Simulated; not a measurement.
# Charge state −1 of Pt_Mg in MgF2 (P4_2/mnm), part 2 of 2

One charge state (−1) of a substitutional impurity in MgF2 (P4_2/mnm), run in a cell of 72 host atoms with 1 Mg taken out and 1 Pt put in.

Plane-wave PAW DFT, PBEsol; relaxation and single points of a defect supercell at fixed charge in a uniform background.

So far: Set-up; Geometry, PBEsol.

### 3. Levels and charges at this geometry

Level of this step: plane-wave PAW DFT, PBEsol; single point of a charged defect supercell on the structure relaxed with PBEsol; PAW set soft_1.

The relaxed structure is kept and the sampling changed to a 2×2×2 shifted mesh. This run also reports how far each state near the gap is spread, and the spin density at the nuclei.

The sampling is now a 2×2×2 shifted mesh.

Input file qm1_M1.point/input.yaml:

```yaml
crystal:
  checkpoint: "../qm1_M1.relax.run"
  host: checkpoint
total_charge: -1
basis:
  ecutwfc: 420
  xc_grid: 2
hamiltonian:
  xc: pbesol
  pseudopotentials: { kind: paw, paw: { folder: soft_1 }, xc_functional: pbe }
kpoints:
  mp_grid: { grid: [2, 2, 2], shift: [0.5, 0.5, 0.5] }
magnetization:
  spin_polarized: true
  initial_magnetization: 1
  spin_locking: { lock_magnetization: hard }
scf:
  occupations: { method: fermi_dirac, width: 0.01 }
  max_iter: 100
output:
  forces: true
  eigenvalues: true
  charged_corrections:
    epsilon: [2.03, 2.03, 2.06]
    static_epsilon: [5.73, 5.73, 4.84]
    defect_position: [0.5, 0.5, 0.666667]
  eigenstates: { localisation: true }
  populations: true
  efg: {}
  band_densities: [{ bands: [v1, v1] }, { bands: [c1, c1] }]
  write_density: true
  write_potential: true
  volumetric_format: npy
checkpoint:
  read: "../qm1_M1.relax.run"
  write: "../qm1_M1.point.run"
  compress: false
  write_wavefunctions: false
  write_every: 100000
```

Launch:

```bash
> dft run input.yaml --threads 4 --pin off --max-ram 7536MiB --backend cpu --events-out ev --progress --plain --runs-dir out
```

Numbers of over 12 decimals in the logs are rounded to 6 here.

Output:

```text
[...]
crystal.checkpoint: the structure is that of <dir>, a `relax` run, at its step 8: its result, under pbesol at a charge of -1 e; 72 atoms read, 0 with a starting moment; crystal.structure_sha256 for this input is
Pt: output.efg is read without spin–orbit coupling, which moves field gradients at and beside such atoms by some per cent and up to a factor of two; PAW files take it under magnetization.noncollinear and magnetization.spin_orbit
[...]
Crystal: 72 atoms, lattice volume = 791.292 Å³
Basis set: ecut = 420 eV, 15483 PW (Γ), exchange–correlation on 128×128×128 points (8 copies of the dense FFT grid, shifted against one another)
Bands: 365, of which v1, the nominal top of the filled ones, is band 293 counted from 1 (292 counted from 0)
Symmetry: 1 space group operations
[...]
k-points: 4 of 8 (time reversal used)
[...]
Stability of the state it starts from, as read at its close in the collinear treatment: not read negative (Ritz values of 1 − χ₀K, real part plus size of imaginary part, from 1.0 to 1.3, by its mixing steps under no symmetry); [...]
Starting moments: Σ|m| = 1 μB on 72 of 72 sites; this step starts from the density that it was given
[...]
iter 1 solved again at ethr=1.81e-8 eV; its pass at ethr=3.10e-3 eV (dr2=1.06e-4 eV) is discarded
[...]
SCF iter   5: F=-94887.208101 eV  HF=-94887.208101 eV  |F-HF|=7.28e-11  |Δ(HF+E_count)|=  7.57e-10  Δρ=4.16e-7 (↑3.69e-7 ↓4.16e-7)  dr2=2.06e-9  dr2_m=1.42e-10  M=1.000 μB ∫|m|=1.098 μB  ethr=2.14e-12  ⟨swp⟩=7.0  Hψ=15070  notcnv=0
SCF 1 converged in 5 iterations: F = -94887.208101 eV  dr2 = 2.06e-9
[...]
SCF converged after 5 iterations
Magnetization: 1.0000 μB (293.0000 up, 292.0000 down)
Absolute magnetization: 1.0991 μB (∫|ρ↑−ρ↓|, with the PAW one-centre terms)
[...]
Per-site moments (μB) at R_I (Å): [(-3.8560710644415035e-6, 0.813285), (4.413523291096111e-7, 0.810935), (5.998465376955124e-6, 0.814326), [... 69 left out ...]
Free energy (F): -94887.208101 eV
[...]
Internal energy: -94887.208101 eV  (E = F + TS)
E sigma→0 (E₀):  -94887.208101 eV
Fermi energy:    7.860979 (↑ 8.341482, ↓ 7.860979) eV
[...]
--- Forces (eV/Å), atoms counted from 1 ---
  atom   1  Mg    -0.00315363     0.00152314     0.00005457
  atom   2  Mg     0.00198584    -0.00177454    -0.00327717
  [... 12 atoms left out ...]
  atom  15  F      0.01138767     0.00743746     0.00724956
  [... 12 atoms left out ...]
  atom  28  F      0.00796356     0.00548756    -0.00190882
  [... 5 atoms left out ...]
  atom  34  F      0.01091205    -0.01306462    -0.00024058
  [... 13 atoms left out ...]
  atom  48  F     -0.00191602     0.00524010    -0.00811121
  [... 2 atoms left out ...]
  atom  51  F      0.00129406     0.00107817    -0.00537659
  [... 2 atoms left out ...]
  atom  54  F     -0.01411077     0.00177906    -0.00192317
  [... 1 atom left out ...]
  atom  56  Mg     0.00300408     0.00347634    -0.01761371
  [... 5 atoms left out ...]
  atom  62  Mg    -0.00559338    -0.00107163     0.01377119
  [... 5 atoms left out ...]
  atom  68  Pt    -0.00536387     0.00435774     0.01075007
  [... 2 atoms left out ...]
  atom  71  F     -0.00934400    -0.00601559    -0.00463990
  [... 1 atom left out ...]
  max |Σ_I F_I| component: 2.32e-6 eV/Å
--- PAW observables at the nuclei: V_zz in 10²¹ V/m², potentials from the cell's mean, atoms counted from 1 ---
  [... 28 lines on atoms farther from the defect left out ...]
  atom  15  F  V_zz =    +8.746135   η = 0.8240   by run symmetry: allowed
            electrostatic potential = -735.579656 V   contact ρ = 3115.028050 e/Å³   contact ρ_s (e/Å³): all electrons +0.431418, valence +0.502485
  [... 24 lines on atoms farther from the defect left out ...]
  atom  28  F  V_zz =    -6.561920   η = 0.6964   by run symmetry: allowed
[...]
atom  34  F  V_zz =    +5.409785   η = 0.1342   by run symmetry: allowed
[...]
atom  48  F  V_zz =    +5.397179   η = 0.1392   by run symmetry: allowed
[...]
atom  51  F  V_zz =    -5.036824   η = 0.3365   by run symmetry: allowed
[...]
atom  54  F  V_zz =    -6.568162   η = 0.6923   by run symmetry: allowed
[...]
atom  56  Mg V_zz =    -1.512406   η = 0.2996   by run symmetry: allowed
[...]
atom  62  Mg V_zz =    -1.509922   η = 0.3067   by run symmetry: allowed
[...]
atom  68  Pt V_zz =   -36.906685   η = 0.1271   by run symmetry: allowed
[...]
atom  71  F  V_zz =    +8.771364   η = 0.8212   by run symmetry: allowed
[...]
F Makov-Payne    = n/a  (the rows are of the electrons' constant alone; dft place-levels tells what screens the charge)
[...]
--- Band table (eV; the first three rows and the last of 8) ---
[...]
[... further k-points left out ...]
--- Löwdin populations: 72 sites ---
  site symbol       q [e]    m [muB]
     0     Mg      8.3465     0.0000
     1     Mg      8.3460     0.0000
  [... 12 atoms left out ...]
    14      F      7.6807     0.0326
  [... 12 atoms left out ...]
    27      F      7.7118     0.0602
  [... 5 atoms left out ...]
    33      F      7.7821    -0.0018
  [... 13 atoms left out ...]
    47      F      7.7820    -0.0018
  [... 2 atoms left out ...]
    50      F      7.7768     0.0000
  [... 2 atoms left out ...]
    53      F      7.7117     0.0603
  [... 1 atom left out ...]
    55     Mg      8.3493     0.0002
  [... 5 atoms left out ...]
    61     Mg      8.3493     0.0002
  [... 5 atoms left out ...]
    67     Pt     17.5211     0.8074
  [... 2 atoms left out ...]
    70      F      7.6805     0.0326
  [... 1 atom left out ...]
  spilling = 0.004269 (of n_electrons = 585.000000)
--- Band densities, each state counted as filled ---
  window                                       electrons  max residual (eV)  cut levels
  bands: [v1, v1]                    1.000000 + 1.000000             4.1e-4           0
  bands: [c1, c1]                    1.000000 + 1.000000             2.3e-4           0
```

Elapsed: 3.4 min, on 4 threads of Arm Neoverse V1, shared host; peak memory 5.4 GiB; 14 min of CPU time.

In the SCF lines HF is the Harris–Foulkes energy and dr2 the Hartree energy of the density residual, in eV; the loop may stop once dr2 is under the threshold and the program's other checks hold. Hψ counts applications of the Hamiltonian.

Under PBEsol at a 2×2×2 shifted mesh the largest force component on this structure is 0.02 eV/Å.

From eigenstates.tsv, first k-point; energies on the run's zero. The participation number counts the atoms that a state is spread over, of 72; bands count from 0.

| spin | band | energy (eV) | occupation | participation | largest share on | share |
| --- | --- | --- | --- | --- | --- | --- |
| down | 286 | 2.798 | 1.00 | 2.9 | F48 | 0.57 |
| down | 287 | 2.807 | 1.00 | 2.8 | F34 | 0.57 |
| down | 288 | 6.284 | 1.00 | 1.5 | Pt68 | 0.81 |
| down | 289 | 6.474 | 1.00 | 1.3 | Pt68 | 0.86 |
| down | 290 | 6.600 | 1.00 | 1.4 | Pt68 | 0.84 |
| down | 291 | 7.372 | 1.00 | 1.6 | Pt68 | 0.78 |
| down | 292 | 8.350 | 0.00 | 1.9 | Pt68 | 0.72 |
| down | 293 | 9.604 | 0.00 | 14.4 | Pt68 | 0.22 |
| down | 294 | 10.499 | 0.00 | 32.0 | Pt68 | 0.13 |
| down | 295 | 11.132 | 0.00 | 53.4 | F33 | 0.03 |
| down | 296 | 11.243 | 0.00 | 58.9 | F65 | 0.03 |
| up | 287 | 2.809 | 1.00 | 2.9 | F34 | 0.56 |
| up | 288 | 5.988 | 1.00 | 1.5 | Pt68 | 0.81 |
| up | 289 | 6.108 | 1.00 | 1.3 | Pt68 | 0.86 |
| up | 290 | 6.326 | 1.00 | 1.4 | Pt68 | 0.84 |
| up | 291 | 7.046 | 1.00 | 1.6 | Pt68 | 0.78 |
| up | 292 | 7.253 | 1.00 | 2.0 | Pt68 | 0.71 |
| up | 293 | 9.444 | 0.00 | 11.7 | Pt68 | 0.25 |
| up | 294 | 10.429 | 0.00 | 40.3 | Pt68 | 0.10 |
| up | 295 | 11.130 | 0.00 | 53.4 | F33 | 0.03 |
| up | 296 | 11.240 | 0.00 | 58.7 | F65 | 0.03 |
| up | 297 | 11.753 | 0.00 | 45.1 | F57 | 0.05 |

Under PBEsol at the first k-point of a 2×2×2 shifted mesh, the highest filled state is spin down, spread over 2 of 72 atoms, and the lowest empty one, 0.98 eV above it, is spin down, spread over 2 of 72 atoms.

Löwdin populations of the atoms near the centre, and their excess over far atoms of the same element, which can also hold differences between inequivalent host sites (the log counts sites from 0):

| atom | distance from the centre (Å) | electrons | excess |
| --- | --- | --- | --- |
| Pt68 | 0.00 | 17.521 | - |
| F71 | 2.11 | 7.680 | -0.098 |
| F15 | 2.11 | 7.681 | -0.097 |
| F28 | 2.26 | 7.712 | -0.066 |
| F54 | 2.26 | 7.712 | -0.066 |
| F48 | 2.62 | 7.782 | 0.004 |
| F34 | 2.62 | 7.782 | 0.004 |
| Mg56 | 3.08 | 8.349 | 0.002 |

The largest moments in the atoms' spheres: Pt68 0.65, F54 0.06, F28 0.06, F71 0.03, F15 0.03, F34 0.00 μB.

Contact couplings A = (2/3) μ0 ge μB gN μN ρs / (2S h), for each element's most abundant magnetic isotope:

| atom | isotope | distance from the centre (Å) | contact spin density (e/Å³) | A (MHz) |
| --- | --- | --- | --- | --- |
| Pt68 | 195Pt | 0.00 | -10.5 | -1513.5 |
| F28 | 19F | 2.26 | 0.873 | 544.3 |
| F54 | 19F | 2.26 | 0.871 | 543.3 |
| F15 | 19F | 2.11 | 0.431 | 269.0 |
| F71 | 19F | 2.11 | 0.430 | 268.0 |
| F34 | 19F | 2.62 | -0.0612 | -38.1 |
| F48 | 19F | 2.62 | -0.0612 | -38.1 |
| F69 | 19F | 4.59 | 0.0209 | 13.0 |
| F17 | 19F | 4.59 | 0.0209 | 13.0 |
| F29 | 19F | 4.74 | 0.0131 | 8.2 |

Spin density in the ab plane at fractional z = 0.667, through the centre, with atoms of Mg and F and Pt within 0.45 Å of it.

Ten even steps from '0' (0.00 e/Å³) to '9' (0.58 e/Å³), each cell a mean:
```
00000000000000000000000000
00000000000000000000000000
00000000000000000000000000
00000000000000000000000000
00000000000000000000000000
00000000000000000000000000
00000000000000000000000000
00000000000000000000000000
00000000000000001100000000
00000000000001210000000000
00000000000124930000000000
00000000000135510000000000
00000000001683200000000000
00000000000451100000000000
00000000000000000000000000
00000000010000000000000000
00000000000000000000000000
00000000000000000000000000
00000000000000000000000000
00000000000000000000000000
00000000000000000000000000
00000000000000000000000000
00000000000000000000000000
00000000000000000000000000
```
Columns run along a (9.3 Å), rows up along b (9.3 Å). Atoms in or near the plane, at fractional coordinates: Mg at (0.00, 0.00), F at (0.34, 0.34), F at (0.15, 0.15), Mg at (0.00, 0.50), F at (0.34, 0.85), F at (0.15, 0.66), Mg at (0.50, 0.00), F at (0.85, 0.34), F at (0.66, 0.15), Pt at (0.50, 0.50), F at (0.85, 0.85), F at (0.66, 0.66).

Electrostatic potential energy in the ab plane at fractional z = 0.667, through the centre, with atoms of Mg and F and Pt within 0.45 Å of it. With pseudopotentials it is smooth inside the atoms' cores, unlike the true potential.

Ten even steps from '0' (-60 eV) to '9' (11 eV), each cell a mean:
```
02799999998500279999999850
57899999878865789999988886
89999997435888999999843588
99999996324999999999732489
99999998547999999999854699
99999999999999999999999999
99966899999999997579999999
99633599999999983248999999
99633599999999984348999999
78866899999865687689999988
24899999998410269999999873
01799999997200048999999840
02799999997200159999999851
57899999988633489999998886
89999998547888899999954588
99999996325999999999732489
99999997436999999999854599
99999999889999999999988999
99977899999999998789999999
99733599999999984358999999
99632599999999973248999999
78865899999887885579999988
14899999998632489999999873
01699999998400179999999840
```
Columns run along a (9.3 Å; values clipped at the 3rd and 97th percentile), rows up along b (9.3 Å). Atoms in or near the plane, at fractional coordinates: Mg at (0.00, 0.00), F at (0.34, 0.34), F at (0.15, 0.15), Mg at (0.00, 0.50), F at (0.34, 0.85), F at (0.15, 0.66), Mg at (0.50, 0.00), F at (0.85, 0.34), F at (0.66, 0.15), Pt at (0.50, 0.50), F at (0.85, 0.85), F at (0.66, 0.66).

Valence density in the ab plane at fractional z = 0.667, through the centre, with atoms of Mg and F and Pt within 0.45 Å of it. It is the smooth field of the valence electrons, not physical close to the nuclei.

Ten steps, logarithmic in the rise over the least value, from '_' (0 e/Å³) to '@' (23 e/Å³), each cell a mean:
```
%%**..____________....--%%%%**..____________....--##
--..__________::--==--..::--..__________..------..::
____________..==####++::______________..--**##++--..
____________..++##%%**::______________..==##%%**--..
____________..--++**==..______________..--++**++::__
______......__..::::..__________..::......::::::____
__..--==++--..________________::==++==::____________
__..++##%%++::______________..--##%%**--..__________
__::++##%%++::________........--**%%**--..__________
....--++++--..______..::====--::====--..____________
##==........________::++####**--::....__________::**
@@##::____________..--**%%%%##++::______________==%%
%%**..____________..::**##%%##==::____________..--##
==::__________..::--::--++**++--..______..::--::..--
____________..==****==::::--::..________--**##++--..
____________::++%%%%++::..____________..==##%%##--..
____________..==**##==::______________..--**##++::__
______........::----::__________......__..::--::..__
____::====--..__....__________::--==--..____________
__..==####++::______________..--####**--____________
__..++##%%**::______________..==##%%**--____________
....--++++--..____________....--++**==::____________
**==..::::..__________..++**==..::::..__________::++
@@##::________________==@@@@##..________________==@@
```
Columns run along a (9.3 Å), rows up along b (9.3 Å). Atoms in or near the plane, at fractional coordinates: Mg at (0.00, 0.00), F at (0.34, 0.34), F at (0.15, 0.15), Mg at (0.00, 0.50), F at (0.34, 0.85), F at (0.15, 0.66), Mg at (0.50, 0.00), F at (0.85, 0.34), F at (0.66, 0.15), Pt at (0.50, 0.50), F at (0.85, 0.85), F at (0.66, 0.66).

From the caveats of place-levels on the PBEsol run of this state at a 2×2×2 shifted mesh, each cut to its opening words:

- charge −1 (1 μB): its alignment with the host at atomic sites is doubtful: the mean over the far sites moves by +0.1058 eV from their farther parts to their nearer, more than [...]
- charge −1 (1 μB): the far atoms show a dipole or second moment of the defect's charge, for which the correction takes or leaves out 0.058 eV: further moments aren't read, and [...]
- charge −1 (1 μB): flagged: stability check not made

### 4. Results

| Quantity | Value |
| --- | --- |
| charge | −1 |
| total moment | 1.00 μB, locked in the input |
| energy gained in the first finished relaxation of this state as set up | 5.10 eV, from the randomly displaced start |
| largest displacement from the ideal sites | 0.63 Å |
| neighbours of Pt68 | F 2.11, F 2.11, F 2.26, F 2.26, F 2.62, F 2.62 Å |
| correction by place-levels, image charge and alignment (PBEsol) | 0.13 eV |
| move of Pt68 off its site | 0.00 Å |
| highest filled state at the first k-point | spin down, spread over 2 of 72 atoms |
| lowest empty state at the first k-point | 0.98 eV above it, spin down, spread over 2 of 72 atoms |
| largest moment in an atom's sphere | 0.65 μB on Pt68 |
| largest contact hyperfine coupling | -1514 MHz (195Pt, Pt68) |

At charge −1 the cell relaxes by 5.10 eV from its start (a figure that depends in part on that start) in its first finished relaxation; after the last one (PBEsol) atoms stand up to 0.63 Å from the ideal sites; at the first k-point the highest filled state is spread over 2 of 72 atoms and the lowest empty one lies 0.98 eV above it. place-levels (PBEsol) holds charge −1 at 1 μB, and puts (0/−1) at 5.10 eV above the valence top, with a gap of 6.89 eV. The energy fell by 5.095 eV from the randomly displaced start; against the sites as typed, F34 ends farthest off, by 0.63 Å, once the mean shift is taken out. Against a neutral run at the same places, place-levels reads the difference in charge as narrow (1.13 Å where it is widest against the cell, wide from 1.59 Å); the carrier so read can be that of either run. Limits: PBEsol makes the gap too small and tends to spread out bound carriers; spin–orbit coupling, which can matter with heavy atoms, is left out.

[Logs are printed without paths, hosts, clocks, repeated set-up lines and the standing remarks that a program may print on its own settings, such as how far it seeks lower states.]

[Hosts, paths, dates, database ids (printed as entryN), source tags and the programs' standing remarks are cut or masked in the printed files.]

[A defect's name tells the site on which it was built; relaxed atoms can leave that site.]

[For some hosts the program warned that the k-mesh of the response run may be too coarse for force constants and the static dielectric constant; such warnings are not shown here.]
